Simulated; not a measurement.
# Band gap of WO3 (P4/nmm) from density functionals to GW, part 2 of 2

Aim: the gap of WO3 (P4/nmm) at several levels of theory on one structure, with the time that each takes.

Density functionals, hybrids and G0W0, plane waves, PAW. Known limits of the many-body steps: finite bands, screening cutoff and k mesh; no spin-orbit coupling in G0W0.

So far. Step 5 (PBE0 on the 4×4×4 mesh): Over mesh and listed points the gap is 2.477 eV, from k = (0.000, 0.000, 0.500) to k = Γ. The least direct gap found is 2.484 eV, at k = Γ. PBE0 against HSE06: 2.477 − 1.749 = +0.728 eV, with the same mesh, files and cutoff, and both edges at the same k points. Step 6 (G0W0@LDA, 4×4×4 mesh, 993 empty bands, screening to 250 …): Over 11 of 18 irreducible mesh points the G0W0 gap is 1.571 eV, from k = (0.000, 0.000, -0.500) to k = Γ.

The database entry behind the starting cell lists a temperature of 1200 K, so it need not match the best structure at ambient conditions.

In doubt: masses and optical values from hybrid runs of this build are listed as unsure (steps 7, 8), which bears on the screening that GW takes from such a start.

## 7. G0W0@HSE06, 4×4×4 mesh, 993 empty bands, screening to 250 eV

This step: G0W0 on HSE06, plane waves, PAW.

Input file input.yaml:

```yaml
crystal:
  lattice:
    - [5.3031, 0.0, 0.0]
    - [0.0, 5.3031, 0.0]
    - [0.0, 0.0, 3.9348]
  atoms:
    - { symbol: W, position: [0.5, 0.0, 0.9336] }
    - { symbol: W, position: [0.0, 0.5, 0.0664] }
    - { symbol: O, position: [0.25, 0.75, 0.0] }
    - { symbol: O, position: [0.75, 0.75, 0.0] }
    - { symbol: O, position: [0.75, 0.25, 0.0] }
    - { symbol: O, position: [0.25, 0.25, 0.0] }
    - { symbol: O, position: [0.5, 0.0, 0.494] }
    - { symbol: O, position: [0.0, 0.5, 0.506] }
kpoints:
  mp_grid: { grid: [4, 4, 4] }
hamiltonian:
  xc: hse06
scf:
  occupations: { method: fixed }
gw:
  n_empty_bands: 993
  ecut_chi: 250.0
  qp_bands: [v2, c2]
  qp_kpoints: band_edges
  screening: { model: contour_deformation }
```

Launch:

```bash
> dft run input.yaml --threads 3 --pin off --max-ram 64512MiB --backend cuda --events-out ev --progress --plain --runs-dir out --devices 1 --max-vram 24GiB  # rebuilt from the run's record
```

Numbers of over 12 decimals in the logs are rounded to 6 here.

Log:

```text
GPUs: using 1 of 1 available (devices: 1).
[...]
GPU FFT provider: cuFFT
GPU libraries: cuBLAS 13.8.1, cuFFT 12.4.0, cuSOLVER 12.3.2
Crystal: 8 atoms, lattice volume = 110.658 Å³
Basis set: ecut = 420 eV, 2141 PW (Γ)
Bands: 40, of which v1, the nominal top of the filled ones, is band 32 counted from 1 (31 counted from 0)
Symmetry: 16 space group operations
[...]
k-points: 18 of 64
[...]
1    33      6.9087   -15.0102    -4.2417   -19.4664  0.8103     7.1236     7.1232  root
     1    34      9.2508   -16.1052    -4.2506   -20.7652  0.7873     9.6623     9.6602  root
[...]
17    31      4.7092   -26.3371     3.9061   -22.4382  0.7447     4.7165     4.7165  root
    17    32      4.7092   -26.3371     3.9061   -22.4382  0.7447     4.7165     4.7165  root
    17    33     10.4862   -16.8339    -4.5987   -21.8654  0.7695    10.9220    10.9190  root
    17    34     10.4862   -16.8339    -4.5987   -21.8654  0.7695    10.9220    10.9190  root
[key lines of the parts left out:]
Free energy (F): -24176.465120 eV
Fermi energy:    5.151105 eV
```

Run time: 4.4 min. Hardware: 1 × NVIDIA H100 80GB HBM3 (shared by 3 runs) with 3 threads of AMD EPYC 7R13 (Zen 3), shared host; peak memory 4.8 GiB; 6.7 min of CPU time.

Numbers from this step:

```
bands summed                                    : 1025
RPA ε∞ on this mesh (eigenvalues)               : 3.665, 5.299, 5.299
plane waves in the screening matrix             : 979
G0W0 gap over the corrected points              : 1.872 eV
k of the valence top                            : 0, 0, -0.5
k of the conduction bottom                      : 0, 0, 0
starting gap on the mesh                        : 1.749 eV
Z at the valence top                            : 0.7415
Z at the conduction bottom                      : 0.8104
least direct G0W0 gap over the corrected points : 1.881 eV
```

Over 10 of 18 irreducible mesh points the G0W0 gap is 1.872 eV, from k = (0.000, 0.000, -0.500) to k = Γ. The HSE06 gap of this run on the mesh is 1.749 eV. The two states that bound the G0W0 gap lie that far apart at the start, so the correction of the gap is 1.872 − 1.749 = +0.123 eV. G0W0@HSE06 against G0W0@LDA with 1025 bands: 1.872 − 1.571 = +0.301 eV, with the same mesh, files and cutoffs, and both edges at the same k points.

## 8. G0W0@PBE0, 4×4×4 mesh, 993 empty bands, screening to 250 eV

This step: G0W0 on PBE0, plane waves, PAW.

Edit input.yaml of step 7 so:

```diff
@@ -17,3 +17,3 @@
 hamiltonian:
-  xc: hse06
+  xc: pbe0
 scf:
```

Log:

```text
GPUs: using 1 of 1 available (devices: 1).
[...]
GPU FFT provider: cuFFT
GPU libraries: cuBLAS 13.8.1, cuFFT 12.4.0, cuSOLVER 12.3.2
Crystal: 8 atoms, lattice volume = 110.658 Å³
Basis set: ecut = 420 eV, 2141 PW (Γ)
Bands: 40, of which v1, the nominal top of the filled ones, is band 32 counted from 1 (31 counted from 0)
Symmetry: 16 space group operations
[...]
k-points: 18 of 64
[...]
1    33      7.2440   -14.9747    -4.1534   -19.0865  0.8232     7.2025     7.2024  root
     1    34      9.6243   -16.0742    -4.1378   -20.3532  0.8023     9.7656     9.7653  root
[...]
17    31      4.3165   -26.3446     3.7540   -22.8458  0.7611     4.5709     4.5717  root
    17    32      4.3165   -26.3446     3.7540   -22.8458  0.7611     4.5709     4.5717  root
    17    33     10.8754   -16.8142    -4.4573   -21.4441  0.7867    11.0484    11.0480  root
    17    34     10.8754   -16.8142    -4.4573   -21.4441  0.7867    11.0484    11.0480  root
[key lines of the parts left out:]
Free energy (F): -24172.032163 eV
Fermi energy:    4.757122 eV
```

Run time: 4 min. Hardware: 1 × NVIDIA H100 80GB HBM3 (shared by 3 runs) with 3 threads; peak memory 4.8 GiB; 5.9 min of CPU time.

This step gave:

```yaml
bands_summed: 1025
rpa_eps_infinity_on_this_mesh_eigenvalues: 3.463, 4.735, 4.735
plane_waves_in_the_screening_matrix: 979
g0w0_gap_over_the_corrected_points: 2.092 eV
k_of_the_valence_top: 0, 0, -0.5
k_of_the_conduction_bottom: 0, 0, 0
starting_gap_on_the_mesh: 2.477 eV
z_at_the_valence_top: 0.7581
z_at_the_conduction_bottom: 0.8232
least_direct_g0w0_gap_over_the_corrected_points: 2.101 eV
```

Over 10 of 18 irreducible mesh points the G0W0 gap is 2.092 eV, from k = (0.000, 0.000, -0.500) to k = Γ. The PBE0 gap of this run on the mesh is 2.477 eV. The two states that bound the G0W0 gap lie that far apart at the start, so the correction of the gap is 2.092 − 2.477 = −0.385 eV. G0W0@PBE0 against G0W0@HSE06 with 1025 bands: 2.092 − 1.872 = +0.220 eV, with the same mesh, files and cutoffs, and both edges at the same k points. The program's warnings for this run: coarse exchange mesh.

## 9. All levels together

Each gap is the least one over the points named; times are wall times on shared hosts, not benchmarks. A G0W0 time includes the run's own self-consistent start. Runs with listed points see these and the mesh alone, so an edge that moves elsewhere is missed. Rows marked * are further runs, not shown as steps, whose inputs differ from the G0W0 step on the same start in the columns given; solver thresholds can differ too. Symmetry makes (0.000, 0.000, 0.500) and (0.000, 0.000, -0.500) one point.

| level | mesh | files, cutoff | bands summed, screening | points | gap (eV) | valence top | conduction bottom | least direct gap (eV) | time |
| --- | --- | --- | --- | --- | --- | --- | --- | --- | --- |
| LDA | 4×4×6 | soft_2 PAW, 420 eV | - | mesh and path | 0.517 | (0.000, 0.000, 0.500) | Γ | 0.524 | 5.8 s |
| LDA+SOC | 4×4×6 | soft_2 PAW, 420 eV | - | mesh and listed points | 0.475 | (0.000, 0.000, 0.500) | Γ | 0.483 | 4.5 s |
| HSE06 | 4×4×4 | soft_2 PAW, 420 eV | - | mesh and listed points | 1.749 | (0.000, 0.000, 0.500) | Γ | 1.756 | 22 s |
| PBE0 | 4×4×4 | soft_2 PAW, 420 eV | - | mesh and listed points | 2.477 | (0.000, 0.000, 0.500) | Γ | 2.484 | 30 s |
| G0W0@LDA* | 4×4×4 | soft_2 PAW, 420 eV | 195, 75 eV | 11 of 18 irreducible mesh points | 1.479 | (0.000, 0.000, -0.500) | Γ | 1.488 | 11 s |
| G0W0@LDA* | 4×4×4 | soft_2 PAW, 420 eV | 493, 150 eV | 11 of 18 irreducible mesh points | 1.499 | (0.000, 0.000, -0.500) | Γ | 1.508 | 22 s |
| G0W0@LDA | 4×4×4 | soft_2 PAW, 420 eV | 1025, 250 eV | 11 of 18 irreducible mesh points | 1.571 | (0.000, 0.000, -0.500) | Γ | 1.579 | 86 s |
| G0W0@LDA* | 2×2×4 | soft_2 PAW, 420 eV | 493, 150 eV | 7 of 9 irreducible mesh points | 1.250 | (0.000, 0.000, -0.500) | Γ | 1.259 | 7.2 s |
| G0W0@HSE06 | 4×4×4 | soft_2 PAW, 420 eV | 1025, 250 eV | 10 of 18 irreducible mesh points | 1.872 | (0.000, 0.000, -0.500) | Γ | 1.881 | 4.4 min |
| G0W0@PBE0 | 4×4×4 | soft_2 PAW, 420 eV | 1025, 250 eV | 10 of 18 irreducible mesh points | 2.092 | (0.000, 0.000, -0.500) | Γ | 2.101 | 4 min |

## 10. Outcome

| Item | Value |
| --- | --- |
| LDA, over mesh and path | 0.517 eV |
| LDA+SOC, over mesh and listed points | 0.475 eV |
| HSE06, over mesh and listed points | 1.749 eV |
| PBE0, over mesh and listed points | 2.477 eV |
| G0W0@LDA (1025 bands, 4×4×4), over 11 of 18 irreducible mesh points | 1.571 eV |
| G0W0@HSE06, over 10 of 18 irreducible mesh points | 1.872 eV |
| G0W0@PBE0, over 10 of 18 irreducible mesh points | 2.092 eV |
| known limits | finite bands, screening cutoff and k mesh; no spin-orbit coupling in G0W0 |

In words: The rows run from 0.475 eV (LDA+SOC) to 2.477 eV (PBE0). They differ in mesh, bands and screening cutoff of G0W0 and the points over which the gap was sought as well as in level, so only pairs that share these are like for like. LDA+SOC against LDA: 0.475 − 0.517 = −0.042 eV, with the same mesh, set of files (read in its fully relativistic form for the spin-orbit run) and cutoff, and both edges at the same k points. The spin-orbit run sees mesh and listed points alone, so its gap is an upper bound: the coupling can move an edge off these points, and the change over the zone, its sign included where it is small, is not known. PBE0 against HSE06: 2.477 − 1.749 = +0.728 eV, with the same mesh, files and cutoff, and both edges at the same k points. G0W0@HSE06 against G0W0@LDA with 1025 bands: 1.872 − 1.571 = +0.301 eV, with the same mesh, files and cutoffs, and both edges at the same k points. G0W0@PBE0 against G0W0@HSE06 with 1025 bands: 2.092 − 1.872 = +0.220 eV, with the same mesh, files and cutoffs, and both edges at the same k points. G0W0@LDA (1025 bands, 4×4×4) moves the gap of its own start on the mesh by 1.571 − 0.516 = +1.055 eV, between the same two levels. Both edges that LDA shows over mesh and path lie at k points where levels were corrected. Levels at other points were not corrected, so a lower G0W0 gap elsewhere in the zone is not ruled out. G0W0@HSE06 moves the gap of its own start on the mesh by 1.872 − 1.749 = +0.123 eV, between the same two levels. Both edges that HSE06 shows over mesh and listed points lie at k points where levels were corrected. Levels at other points were not corrected, so a lower G0W0 gap elsewhere in the zone is not ruled out. G0W0@PBE0 moves the gap of its own start on the mesh by 2.092 − 2.477 = −0.385 eV, between the same two levels. Both edges that PBE0 shows over mesh and listed points lie at k points where levels were corrected. Levels at other points were not corrected, so a lower G0W0 gap elsewhere in the zone is not ruled out. What spin-orbit coupling does to the G0W0 levels was not computed, so no sum with the G0W0 gap is formed. For G0W0@LDA: from 195 bands and 75 eV to 1025 bands and 250 eV the gap moves by 1.571 − 1.479 = +0.092 eV (rung by rung 1.479, 1.499, 1.571 eV); bands and screening cutoff rise together, so their parts are not told apart. A line in one over the bands through the two highest rungs gives 1.571 + (1.571 − 1.499) × 493 / (1025 − 493) = 1.638 eV, and through the pair below 1.499 + (1.499 − 1.479) × 195 / (493 − 195) = 1.512 eV. The two differ by 0.126 eV, not under the 0.030 eV asked, so the law does not hold well over these rungs and the limit is not known. The other G0W0 rows are shown at one basis each (1025 bands), so their distance from the limit is not known here. With the 2×2×4 mesh in place of the 4×4×4 mesh and all else as in the G0W0@LDA row with 493 bands, the gap differs by 1.250 − 1.499 = −0.249 eV, and that of the start by 0.377 − 0.516 = −0.139 eV. For G0W0@PBE0: the program's warnings for this run: coarse exchange mesh. The G0W0 runs are scalar-relativistic. G0W0@LDA runs of this series with other atomic data on the same mesh, not shown as steps, give 1.622 eV (hard PAW, 930 eV, 1518 bands, screening to 325 eV); where bands and cutoffs differ too, the part of the files is not isolated.

[Paths, hosts, dates, memory and timing lines, banners, echoed tables and standing remarks are left out of the program output.]

[Logs are printed without paths, hosts, clocks, repeated set-up lines and the standing remarks that a program may print on its own settings, such as how far it seeks lower states.]

[Runs of the session that timed out or met a known fault of the program may be left out.]

[Cells called generated may have been cut or substituted from an entry of the Crystallography Open Database or the Materials Project.]

[Hosts, paths, dates, database ids (printed as entryN), source tags and the programs' standing remarks are cut or masked in the printed files.]

[Where an RPA ε∞ is given, it is that of the G0W0 mesh and is not shown converged in it. Names of k-points follow the symmetry that the program found, which can be lower than the space group named. Band edges on a path are those of the sampled points; other points can move an edge, and change direct to indirect where valleys lie close.]

[Hybrid gaps are those of their k-mesh and are not shown converged in it.]
